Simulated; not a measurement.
# The substitutional impurity W_Al in AlN (P6_3mc) at charge +2

Wanted: the geometry of W_Al at charge +2 in AlN (P6_3mc), and the states that it brings. We take a cell of 72 host atoms with 1 Al taken out and 1 W put in.

Method: plane-wave PAW DFT, r2SCAN; relaxation and single points of a defect supercell at fixed charge in a uniform background.

### 1. The starting structure

The cell holds 72 atoms: 35 Al, 36 N and 1 W. Cell: a = 9.320 Å, b = 9.320 Å, c = 9.956 Å, α = 90.0°, β = 90.0°, γ = 120.0°. It derives from AlN (space group P6_3mc). Nearest the centre at fractional (0.444, 0.556, 0.500): W34 at 0.00 Å, N11 at 1.89 Å, N43 at 1.89 Å, N35 at 1.89 Å, N40 at 1.90 Å, Al9 at 3.07 Å, Al13 at 3.07 Å, Al41 at 3.07 Å. The cell carries charge +2.

Structure file:

```xyz
72
Lattice="9.3196 0.0000 0.0000 -4.6598 8.0710 0.0000 0.0000 0.0000 9.9565" Properties=species:S:1:pos:R:3 pbc="T T T"
Al    1.5533    0.8968    2.4852
Al    0.0000    1.7936    4.9743
N     1.5533    0.8968    4.3848
N     0.0000    1.7936    1.8957
Al    1.5533    0.8968    7.4634
Al    0.0000    1.7936    9.9525
N     1.5533    0.8968    9.3631
N     0.0000    1.7936    6.8739
Al    0.0000    3.5871    2.4852
Al   -1.5533    4.4839    4.9743
N     0.0000    3.5871    4.3848
N    -1.5533    4.4839    1.8957
Al    0.0000    3.5871    7.4634
Al   -1.5533    4.4839    9.9525
N     0.0000    3.5871    9.3631
N    -1.5533    4.4839    6.8739
Al   -1.5533    6.2774    2.4852
Al   -3.1065    7.1742    4.9743
N    -1.5533    6.2774    4.3848
N    -3.1065    7.1742    1.8957
Al   -1.5533    6.2774    7.4634
Al   -3.1065    7.1742    9.9525
N    -1.5533    6.2774    9.3631
N    -3.1065    7.1742    6.8739
Al    4.6598    0.8968    2.4852
Al    3.1065    1.7936    4.9743
N     4.6598    0.8968    4.3848
N     3.1065    1.7936    1.8957
Al    4.6598    0.8968    7.4634
Al    3.1065    1.7936    9.9525
N     4.6598    0.8968    9.3631
N     3.1065    1.7936    6.8739
Al    3.1065    3.5871    2.4852
W     1.5533    4.4839    4.9743
N     3.1065    3.5871    4.3848
N     1.5533    4.4839    1.8957
Al    3.1065    3.5871    7.4634
Al    1.5533    4.4839    9.9525
N     3.1065    3.5871    9.3631
N     1.5533    4.4839    6.8739
Al    1.5533    6.2774    2.4852
Al    0.0000    7.1742    4.9743
N     1.5533    6.2774    4.3848
N     0.0000    7.1742    1.8957
Al    1.5533    6.2774    7.4634
Al    0.0000    7.1742    9.9525
N     1.5533    6.2774    9.3631
N     0.0000    7.1742    6.8739
Al    7.7663    0.8968    2.4852
Al    6.2130    1.7936    4.9743
N     7.7663    0.8968    4.3848
N     6.2130    1.7936    1.8957
Al    7.7663    0.8968    7.4634
Al    6.2130    1.7936    9.9525
N     7.7663    0.8968    9.3631
N     6.2130    1.7936    6.8739
Al    6.2130    3.5871    2.4852
Al    4.6598    4.4839    4.9743
N     6.2130    3.5871    4.3848
N     4.6598    4.4839    1.8957
Al    6.2130    3.5871    7.4634
Al    4.6598    4.4839    9.9525
N     6.2130    3.5871    9.3631
N     4.6598    4.4839    6.8739
Al    4.6598    6.2774    2.4852
Al    3.1065    7.1742    4.9743
N     4.6598    6.2774    4.3848
N     3.1065    7.1742    1.8957
Al    4.6598    6.2774    7.4634
Al    3.1065    7.1742    9.9525
N     4.6598    6.2774    9.3631
N     3.1065    7.1742    6.8739
```

Known beforehand: the electronic dielectric constant, (4.49, 4.49, 4.72), and the static one, (8.15, 8.15, 9.65), computed on the host (DFPT, PBEsol, on the r2SCAN cell), and a cell off the functional's own equilibrium shifts the ionic part.

The cell's shortest repeat is 9.3 Å.

The run is spin-polarised, with the moment locked to 1 μB.

### 2. Relaxation, r2SCAN

Each atom starts 0.05 Å or so off its site in a random direction: a symmetric start keeps its symmetry, and would miss off-centre moves and Jahn–Teller distortions. Forces are taken at one point at (¼, ¼, ¼). The cell holds 2 electrons fewer than the neutral one, with a uniform background that keeps it neutral on the whole. The electron count is odd, so at least one spin is unpaired; this run locks the moment at 1 μB.

The input, qp2_M1.relax/input.yaml:

```yaml
crystal:
  lattice:
    - [9.31956554, 9.0e-08, 0.0]
    - [-4.65978284, 8.07098046, 0.0]
    - [0.0, 0.0, 9.95647772]
  atoms:
    - { symbol: Al, position: [0.22222222, 0.11111111, 0.24960167] }
    - { symbol: Al, position: [0.11111111, 0.22222222, 0.49960167] }
    - { symbol: "N", position: [0.22222222, 0.11111111, 0.44039833] }
    - { symbol: "N", position: [0.11111111, 0.22222222, 0.19039833] }
    - { symbol: Al, position: [0.22222222, 0.11111111, 0.74960167] }
    - { symbol: Al, position: [0.11111111, 0.22222222, 0.99960167] }
    - { symbol: "N", position: [0.22222222, 0.11111111, 0.94039833] }
    - { symbol: "N", position: [0.11111111, 0.22222222, 0.69039833] }
    - { symbol: Al, position: [0.22222222, 0.44444444, 0.24960167] }
    - { symbol: Al, position: [0.11111111, 0.55555556, 0.49960167] }
    - { symbol: "N", position: [0.22222222, 0.44444444, 0.44039833] }
    - { symbol: "N", position: [0.11111111, 0.55555556, 0.19039833] }
    - { symbol: Al, position: [0.22222222, 0.44444444, 0.74960167] }
    - { symbol: Al, position: [0.11111111, 0.55555556, 0.99960167] }
    - { symbol: "N", position: [0.22222222, 0.44444444, 0.94039833] }
    - { symbol: "N", position: [0.11111111, 0.55555556, 0.69039833] }
    - { symbol: Al, position: [0.22222222, 0.77777778, 0.24960167] }
    - { symbol: Al, position: [0.11111111, 0.88888889, 0.49960167] }
    - { symbol: "N", position: [0.22222222, 0.77777778, 0.44039833] }
    - { symbol: "N", position: [0.11111111, 0.88888889, 0.19039833] }
    - { symbol: Al, position: [0.22222222, 0.77777778, 0.74960167] }
    - { symbol: Al, position: [0.11111111, 0.88888889, 0.99960167] }
    - { symbol: "N", position: [0.22222222, 0.77777778, 0.94039833] }
    - { symbol: "N", position: [0.11111111, 0.88888889, 0.69039833] }
    - { symbol: Al, position: [0.55555556, 0.11111111, 0.24960167] }
    - { symbol: Al, position: [0.44444444, 0.22222222, 0.49960167] }
    - { symbol: "N", position: [0.55555556, 0.11111111, 0.44039833] }
    - { symbol: "N", position: [0.44444444, 0.22222222, 0.19039833] }
    - { symbol: Al, position: [0.55555556, 0.11111111, 0.74960167] }
    - { symbol: Al, position: [0.44444444, 0.22222222, 0.99960167] }
    - { symbol: "N", position: [0.55555556, 0.11111111, 0.94039833] }
    - { symbol: "N", position: [0.44444444, 0.22222222, 0.69039833] }
    - { symbol: Al, position: [0.55555556, 0.44444444, 0.24960167] }
    - { symbol: W, position: [0.44444444, 0.55555556, 0.49960167], spin: 1.0 }
    - { symbol: "N", position: [0.55555556, 0.44444444, 0.44039833] }
    - { symbol: "N", position: [0.44444444, 0.55555556, 0.19039833] }
    - { symbol: Al, position: [0.55555556, 0.44444444, 0.74960167] }
    - { symbol: Al, position: [0.44444444, 0.55555556, 0.99960167] }
    - { symbol: "N", position: [0.55555556, 0.44444444, 0.94039833] }
    - { symbol: "N", position: [0.44444444, 0.55555556, 0.69039833] }
    - { symbol: Al, position: [0.55555556, 0.77777778, 0.24960167] }
    - { symbol: Al, position: [0.44444444, 0.88888889, 0.49960167] }
    - { symbol: "N", position: [0.55555556, 0.77777778, 0.44039833] }
    - { symbol: "N", position: [0.44444444, 0.88888889, 0.19039833] }
    - { symbol: Al, position: [0.55555556, 0.77777778, 0.74960167] }
    - { symbol: Al, position: [0.44444444, 0.88888889, 0.99960167] }
    - { symbol: "N", position: [0.55555556, 0.77777778, 0.94039833] }
    - { symbol: "N", position: [0.44444444, 0.88888889, 0.69039833] }
    - { symbol: Al, position: [0.88888889, 0.11111111, 0.24960167] }
    - { symbol: Al, position: [0.77777778, 0.22222222, 0.49960167] }
    - { symbol: "N", position: [0.88888889, 0.11111111, 0.44039833] }
    - { symbol: "N", position: [0.77777778, 0.22222222, 0.19039833] }
    - { symbol: Al, position: [0.88888889, 0.11111111, 0.74960167] }
    - { symbol: Al, position: [0.77777778, 0.22222222, 0.99960167] }
    - { symbol: "N", position: [0.88888889, 0.11111111, 0.94039833] }
    - { symbol: "N", position: [0.77777778, 0.22222222, 0.69039833] }
    - { symbol: Al, position: [0.88888889, 0.44444444, 0.24960167] }
    - { symbol: Al, position: [0.77777778, 0.55555556, 0.49960167] }
    - { symbol: "N", position: [0.88888889, 0.44444444, 0.44039833] }
    - { symbol: "N", position: [0.77777778, 0.55555556, 0.19039833] }
    - { symbol: Al, position: [0.88888889, 0.44444444, 0.74960167] }
    - { symbol: Al, position: [0.77777778, 0.55555556, 0.99960167] }
    - { symbol: "N", position: [0.88888889, 0.44444444, 0.94039833] }
    - { symbol: "N", position: [0.77777778, 0.55555556, 0.69039833] }
    - { symbol: Al, position: [0.88888889, 0.77777778, 0.24960167] }
    - { symbol: Al, position: [0.77777778, 0.88888889, 0.49960167] }
    - { symbol: "N", position: [0.88888889, 0.77777778, 0.44039833] }
    - { symbol: "N", position: [0.77777778, 0.88888889, 0.19039833] }
    - { symbol: Al, position: [0.88888889, 0.77777778, 0.74960167] }
    - { symbol: Al, position: [0.77777778, 0.88888889, 0.99960167] }
    - { symbol: "N", position: [0.88888889, 0.77777778, 0.94039833] }
    - { symbol: "N", position: [0.77777778, 0.88888889, 0.69039833] }
  host:
    repeats: [3, 3, 2]
    atoms:
      - { symbol: Al, position: [0.66666667, 0.33333333, 0.49920333] }
      - { symbol: Al, position: [0.33333333, 0.66666667, 0.99920333] }
      - { symbol: "N", position: [0.66666667, 0.33333333, 0.88079667] }
      - { symbol: "N", position: [0.33333333, 0.66666667, 0.38079667] }
total_charge: 2
basis:
  ecutwfc: 500
  xc_grid: 2
hamiltonian:
  xc: r2scan
  pseudopotentials: { kind: paw, paw: { folder: soft_1 } }
kpoints:
  mp_grid: { grid: [1, 1, 1], shift: [0.25, 0.25, 0.25] }
magnetization:
  spin_polarized: true
  initial_magnetization: 1
  spin_locking: { lock_magnetization: hard }
scf:
  occupations: { method: fixed }
  max_iter: 60
output:
  forces: true
  charged_corrections:
    epsilon: [4.49, 4.49, 4.72]
    static_epsilon: [8.15, 8.15, 9.65]
    defect_position: [0.444444, 0.555556, 0.499602]
relax:
  f_tol: 0.02
  max_steps: 80
  random_displacement: { amplitude: 0.05, seed: 3313 }
checkpoint:
  write: "../qp2_M1.relax.run"
  compress: false
  write_wavefunctions: true
  write_every: 100000
```

The run is started by

```console
$ dft run input.yaml --threads 8 --pin off --max-ram 15073MiB --backend cpu --events-out ev --progress --plain --runs-dir out
```

Numbers of over 12 decimals in the logs are rounded to 6 here.

The log of the run:

```text
[... repeated set-up lines and file paths are left out, and long positions are rounded to six places ...]
Warning: This run holds its total moment fixed (magnetization.spin_locking.lock_magnetization: hard) and mixes its density by anderson or broyden (scf.mixing.algorithm, typed or taken by auto). [...]
Engine: dft, aarch64-unknown-linux-gnu
Pseudopotentials: kind: paw
Pseudopotential: Al, paw, valence charge 3, recommended cutoff 500 eV (meta_gga), soft_1/Al.paw
Pseudopotential: N, paw, valence charge 5, recommended cutoff 500 eV (meta_gga), soft_1/N.paw
Pseudopotential: W, paw, valence charge 14, recommended cutoff 500 eV (meta_gga), soft_1/W.paw
Functional definition: r2SCAN
  parameter k0 = 0.174
  parameter k1 = 0.065
  parameter a1 = 4.9479
  exchange = r2scan_x(k0 = k0, k1 = k1, a1 = a1)
  correlation = r2scan_c
Crystal: 72 atoms, lattice volume = 748.907 Å³
Basis set: ecut = 500 eV, 18913 PW (Γ), exchange–correlation on 144×144×150 points (8 copies of the dense FFT grid, shifted against one another)
Bands: 221, of which v1, the nominal top of the filled ones, is band 149 counted from 1 (148 counted from 0)
Symmetry: 1 space group operations
k-points: 1
Non-local potential: Al, projectors of the file, l = 0: 2, l = 1: 2, l = 2: 1
Non-local potential: N, projectors of the file, l = 0: 2, l = 1: 2, l = 2: 1
Non-local potential: W, projectors of the file, l = 0: 3, l = 1: 2, l = 2: 2, l = 3: 1
PAW form: soft (Blöchl's): semilocal exchange-correlation on the pseudo side does not see the compensation charge
PAW frozen core: Al, regenerated for the run's functional (the file was generated under x = pbe(κ = 0.804, μ = 0.219515), c = pbe(β = 0.066725))
PAW frozen core: N, regenerated for the run's functional (the file was generated under x = pbe(κ = 0.804, μ = 0.219515), c = pbe(β = 0.066725))
PAW frozen core: W, regenerated for the run's functional (the file was generated under x = pbe(κ = 0.804, μ = 0.219515), c = pbe(β = 0.066725))
PAW one-centre angular grid: Al, 302 points (default); XC on 160 Gauss nodes
PAW one-centre angular grid: N, 302 points (default); XC on 160 Gauss nodes
PAW one-centre angular grid: W, 590 points (default); XC on 160 Gauss nodes
Initial density: superposition of atomic densities (chi_scale 0.1, normalization cell, long waves kept (reshape's long-wave potential 0.05 eV rms))
Starting moments: Σ|m| = 1 μB on 1 of 72 sites
Initial wavefunctions: pseudopotential atomic-orbital guess
Functional: x = r2scan, c = r2scan; τ floored in thin density (d = 2e-4 eV/Å³)
SCF iter   1: F=—  HF=-43339.218766 eV  |F-HF|=—  |Δ(HF+E_count)|=         —  Δρ=7.23e-2 (↑7.23e-2 ↓7.18e-2)  dr2=1.93e2  dr2_τ=5.25e0  dr2_m=2.43e-1  M=1.000 μB ∫|m|=1.079 μB  β_m=1.20  ethr=3.10e-3  ⟨swp⟩=5.0  Hψ=1439  notcnv=0  defer=135
preconditioner: auto → Resta (q_TF=auto, 2.339 Å⁻¹)  ε∞=3.3  [insulator: Δε(μ)=0.052 eV  Ē_g=15.128 eV  n_scr=162 (ndim 8)  ℏωp=23.1 eV  f_vac=0.000  ε∞_Penn≈3.3]
spin=Collinear: Resta preconditioning applied to the charge; magnetization (m = ρ↑ − ρ↓) channel mixes plain (no charge-response kernel on spin).
SCF iter   2: F=—  HF=-43299.782055 eV  |F-HF|=—  |Δ(HF+E_count)|=    3.94e1  Δρ=3.63e-2 (↑3.63e-2 ↓3.62e-2)  dr2=5.00e1  dr2_τ=4.77e-1  dr2_m=3.70e-3  M=1.000 μB ∫|m|=1.104 μB  β_m=1.20  ethr=3.10e-3  ⟨swp⟩=3.0  Hψ=766  notcnv=0  defer=139  κ⁻¹=1.0e0(r=1)
SCF iter   3: F=—  HF=-43294.428754 eV  |F-HF|=—  |Δ(HF+E_count)|=    5.35e0  Δρ=1.82e-2 (↑1.81e-2 ↓1.82e-2)  dr2=6.46e0  dr2_τ=6.45e-2  dr2_m=2.80e-3  M=1.000 μB ∫|m|=1.122 μB  β_m=1.20  ethr=3.10e-3  ⟨swp⟩=2.0  Hψ=755  notcnv=0  defer=136  κ⁻¹=5.9e-2(r=2)
SCF iter   4: F=—  HF=-43295.006869 eV  |F-HF|=—  |Δ(HF+E_count)|=   5.78e-1  Δρ=1.21e-2 (↑1.21e-2 ↓1.20e-2)  dr2=2.29e0  dr2_τ=3.24e-2  dr2_m=4.57e-4  M=1.000 μB ∫|m|=1.124 μB  β_m=1.20  ethr=2.18e-3  ⟨swp⟩=2.0  Hψ=463  notcnv=0  defer=140  κ⁻¹=7.1e-3(r=3)
SCF iter   5: F=—  HF=-43295.173127 eV  |F-HF|=—  |Δ(HF+E_count)|=   1.66e-1  Δρ=2.36e-3 (↑2.36e-3 ↓2.28e-3)  dr2=1.12e-1  dr2_τ=2.67e-3  dr2_m=3.46e-4  M=1.000 μB ∫|m|=1.125 μB  β_m=1.20  ethr=7.71e-4  ⟨swp⟩=2.0  Hψ=312  notcnv=0  defer=140  κ⁻¹=5.6e-4(r=4)
SCF iter   6: F=—  HF=-43295.186318 eV  |F-HF|=—  |Δ(HF+E_count)|=   1.32e-2  Δρ=9.34e-4 (↑8.63e-4 ↓9.34e-4)  dr2=1.49e-2  dr2_τ=2.40e-4  dr2_m=2.17e-4  M=1.000 μB ∫|m|=1.124 μB  β_m=1.20  ethr=3.77e-5  ⟨swp⟩=2.5  Hψ=528  notcnv=0  defer=141  κ⁻¹=1.4e-4(r=5)
SCF iter   7: F=—  HF=-43295.188086 eV  |F-HF|=—  |Δ(HF+E_count)|=   1.77e-3  Δρ=5.93e-4 (↑5.93e-4 ↓5.75e-4)  dr2=5.18e-3  dr2_τ=1.03e-4  dr2_m=1.98e-5  M=1.000 μB ∫|m|=1.124 μB  β_m=1.20  ethr=5.01e-6  ⟨swp⟩=2.5  Hψ=565  notcnv=0  defer=141  κ⁻¹=2.4e-5(r=6)
SCF iter   8: F=—  HF=-43295.188348 eV  |F-HF|=—  |Δ(HF+E_count)|=   2.62e-4  Δρ=2.75e-4 (↑2.75e-4 ↓2.46e-4)  dr2=1.13e-3  dr2_τ=1.89e-5  dr2_m=1.03e-5  M=1.000 μB ∫|m|=1.124 μB  β_m=1.20  ethr=1.74e-6  ⟨swp⟩=2.0  Hψ=709  notcnv=0  defer=141  κ⁻¹=3.8e-6(r=7)
SCF iter   9: F=—  HF=-43295.188622 eV  |F-HF|=—  |Δ(HF+E_count)|=   2.74e-4  Δρ=1.46e-4 (↑1.46e-4 ↓1.10e-4)  dr2=2.81e-4  dr2_τ=2.38e-6  dr2_m=4.10e-6  M=1.000 μB ∫|m|=1.124 μB  β_m=1.20  ethr=3.81e-7  ⟨swp⟩=2.0  Hψ=605  notcnv=0  defer=141  κ⁻¹=7.6e-7(r=8)
[...]
relax step   7: F+E_penalty+E_count = -43298.26049157 eV  Δ(F+E_penalty+E_count) = -1.778e-4 eV  max|allowed force component| = 1.259e-2 eV/Å  Δτ_max = 0.0022 Å  (8 SCF iters, accepted)
NSCF: frozen V_eff on 1 k-points
the band table was solved once a step of the walk had ended and its energy, with any forces and stress, was formed, with the checks that follow a solve (2406 applications of the Hamiltonian). They found nothing against the state; [...]
iter 1 solved again at ethr=1.45e-11 eV; its pass at ethr=3.10e-3 eV (dr2=4.30e-8 eV) is discarded
SCF iter   1: F=—  HF=-43298.260492 eV  |F-HF|=—  |Δ(HF+E_count)|=         —  Δρ=1.55e-6 (↑1.55e-6 ↓1.40e-6)  dr2=4.30e-8  dr2_τ=5.12e-10  dr2_m=5.06e-10  M=1.000 μB ∫|m|=1.131 μB  β_m=1.20  ethr=1.45e-11  ⟨swp⟩=1.0  Hψ=1234  notcnv=0
SCF iter   2: F=-43298.260492 eV  HF=-43298.260492 eV  |F-HF|=3.02e-9  |Δ(HF+E_count)|=   3.57e-9  Δρ=1.14e-6 (↑1.14e-6 ↓1.06e-6)  dr2=2.40e-8  dr2_τ=2.40e-10  dr2_m=6.07e-11  M=1.000 μB ∫|m|=1.131 μB  ethr=1.45e-11  ⟨swp⟩=3.0  Hψ=750  notcnv=0
SCF 8 converged in 2 iterations: F = -43298.260492 eV  dr2 = 2.40e-8
NSCF: frozen V_eff on 1 k-points
the band table was solved once a step of the walk had ended and its energy, with any forces and stress, was formed, with the checks that follow a solve (1560 applications of the Hamiltonian). They found nothing against the state; [...]
SCF converged after 2 iterations
Stability not checked: this state was not tested for a lower state beside it, because the mixer in use, unlike msr1, does not test its closes by its own steps (another_mixer; see scf.mixing.algorithm and scf.lower_state_search)
Magnetization: 1.0000 μB (149.0000 up, 148.0000 down)
Absolute magnetization: 1.1362 μB (∫|ρ↑−ρ↓|, with the PAW one-centre terms)
Spin contamination: 0.0048 ħ² per cell (⟨S²⟩ above its minimum at these occupations)
Per-site moments (μB) at R_I (Å): [(1.7804678080211525e-5, 0.775243), (3.517738833280418e-5, 0.768507), (-7.315547486719026e-5, 0.772419), [... 69 left out ...]
Free energy (F): -43298.260492 eV
Harris-Foulkes:  -43298.260492 eV  (|F-HF|=3.02e-9)
Internal energy: -43298.260492 eV  (E = F + TS)
E sigma→0 (E₀):  -43298.260492 eV
Fermi energy:    9.386888 (↑ 9.386888, ↓ 7.002813) eV
--- Per-component energies (eV) ---
  E_band       = 166.871913
  E_kinetic    = 6050.100488
  E_local      = -9166.752243  (includes V_loc(G=0)·N_el)
  E_nonlocal   = 1534.093106
  E_hartree    = 3500.051016
  E_xc         = -3662.102274
  E_vxc        = -4437.010374  (∫ρ·V_xc dr)
  E_paw        = -29910.202173  (= ΣΔE_a)
  E_vpaw       = -1050.372717  (= ΣTr[D̂ρ^β])
  E_aug_tail   = 0.000527  (compensation charges beyond the density's cutoff)
  E_vtau       = 236.711366  (kinetic-family band-sum trace: ∫τ·v_τ [+ j·A + Jᵃ·Aᵃ] dr)
  E_ewald      = -11639.692668
  E_core_change = -3.756270  (= ΣΔE_core)
  E_smearing   = -0.000000  (= −TS)
  E_closure    = -0.000000  (closes the sum)
  E_deformation_potential = 35.106128  (in the stress; not in F)
  Σ components = -43298.260492   (vs F -43298.260492, Δ=0.00e0)
--- Forces (eV/Å), atoms counted from 1 ---
  atom   1  Al    -0.00126996    -0.00031211    -0.00031793
  atom   2  Al    -0.00003086    -0.00282053     0.00033439
  [... 6 atoms left out ...]
  atom   9  Al     0.00242548    -0.00216475    -0.00055980
  [... 1 atom left out ...]
  atom  11  N     -0.00096593    -0.00060177     0.00275997
  [... 1 atom left out ...]
  atom  13  Al     0.00236570    -0.00029100    -0.00025550
  [... 20 atoms left out ...]
  atom  34  W     -0.00641858    -0.01065462    -0.01248869
  atom  35  N     -0.00132932     0.00827570     0.00081730
  [... 1 atom left out ...]
  atom  37  Al    -0.00304433     0.00068075     0.00035117
  [... 2 atoms left out ...]
  atom  40  N      0.00269829     0.00062222     0.00367611
  atom  41  Al     0.00225206    -0.00116923     0.00682821
  [... 1 atom left out ...]
  atom  43  N      0.00835100     0.01020486    -0.00515399
  [... 1 atom left out ...]
  atom  45  Al     0.00021946    -0.00535407    -0.00184137
  [... 27 atoms left out ...]
  max |Σ_I F_I| component: 8.05e-3 eV/Å
--- Charged-cell corrections in eV (Makov–Payne, q = +2.000 e, ε = [8.150, 8.150, 9.650]) ---
  F (periodic)     = -43298.260492  (uncorrected; the corrections below are reported, never added to it)
  E_corr1          = +1.051110  (monopole, q²α_M/2ε̄L, of the cell on which ε is isotropic)
  F Makov-Payne    = -43297.209382  (F + E_corr1; no measured alignment; for a localised charge, not one spread in a band: unchecked)
  no potential alignment in this run, which stands beside a crystal: run the host's input off dft write-host-input, and read the two finished runs by dft place-levels (neither reads a slab, a wire or a sheet, whose cell leaves a vacuum)
--- Band table (eV) ---
  k-point 0 ↑: bands = ["-68.4060", "-32.3146", "-32.1615", "-32.1402", [... 213 left out ...] "18.0696", "18.1006", "18.1547", "18.1980"]
  k-point 0 ↓: bands = ["-68.0011", "-32.1293", "-31.4090", "-31.3476", [... 213 left out ...] "18.0741", "18.1082", "18.1626", "18.2131"]
--- Relaxed structure (7 steps of the walk, 7 accepted, 0 SCFs on fresh bases) ---
  F+E_penalty+E_count = -43298.26049157 eV   max|allowed force component| = 1.259e-2 eV/Å
  atoms:
    - { symbol: Al, position: [0.221132, 0.110933, 0.248331] }
    - { symbol: Al, position: [0.105677, 0.216766, 0.500549] }
    [... 6 atoms left out ...]
    - { symbol: Al, position: [0.217174, 0.442868, 0.241103] }
    [... 1 atom left out ...]
    - { symbol: N, position: [0.216327, 0.445761, 0.436616] }
    [... 1 atom left out ...]
    - { symbol: Al, position: [0.217043, 0.441608, 0.752077] }
    [... 20 atoms left out ...]
    - { symbol: W, position: [0.446582, 0.554234, 0.489272] }
    - { symbol: N, position: [0.559118, 0.439845, 0.440607] }
    [... 1 atom left out ...]
    - { symbol: Al, position: [0.558778, 0.441322, 0.753133] }
    [... 2 atoms left out ...]
    - { symbol: N, position: [0.445558, 0.554945, 0.686662] }
    - { symbol: Al, position: [0.557044, 0.782824, 0.241083] }
    [... 1 atom left out ...]
    - { symbol: N, position: [0.553930, 0.783996, 0.437111] }
    [... 1 atom left out ...]
    - { symbol: Al, position: [0.558620, 0.783259, 0.752245] }
    [... 27 atoms left out ...]
```

The job ended after 2.6 min (8 threads of Arm Neoverse V1, shared host; peak memory 2.8 GiB; 20 min of CPU time).

(Continued in part 2 of 2.)

[Logs are printed without paths, hosts, clocks, repeated set-up lines and the standing remarks that a program may print on its own settings, such as how far it seeks lower states.]

[Hosts, paths, dates, database ids (printed as entryN), source tags and the programs' standing remarks are cut or masked in the printed files.]

[A defect's name tells the site on which it was built; relaxed atoms can leave that site.]

[For some hosts the program warned that the k-mesh of the response run may be too coarse for force constants and the static dielectric constant; such warnings are not shown here.]
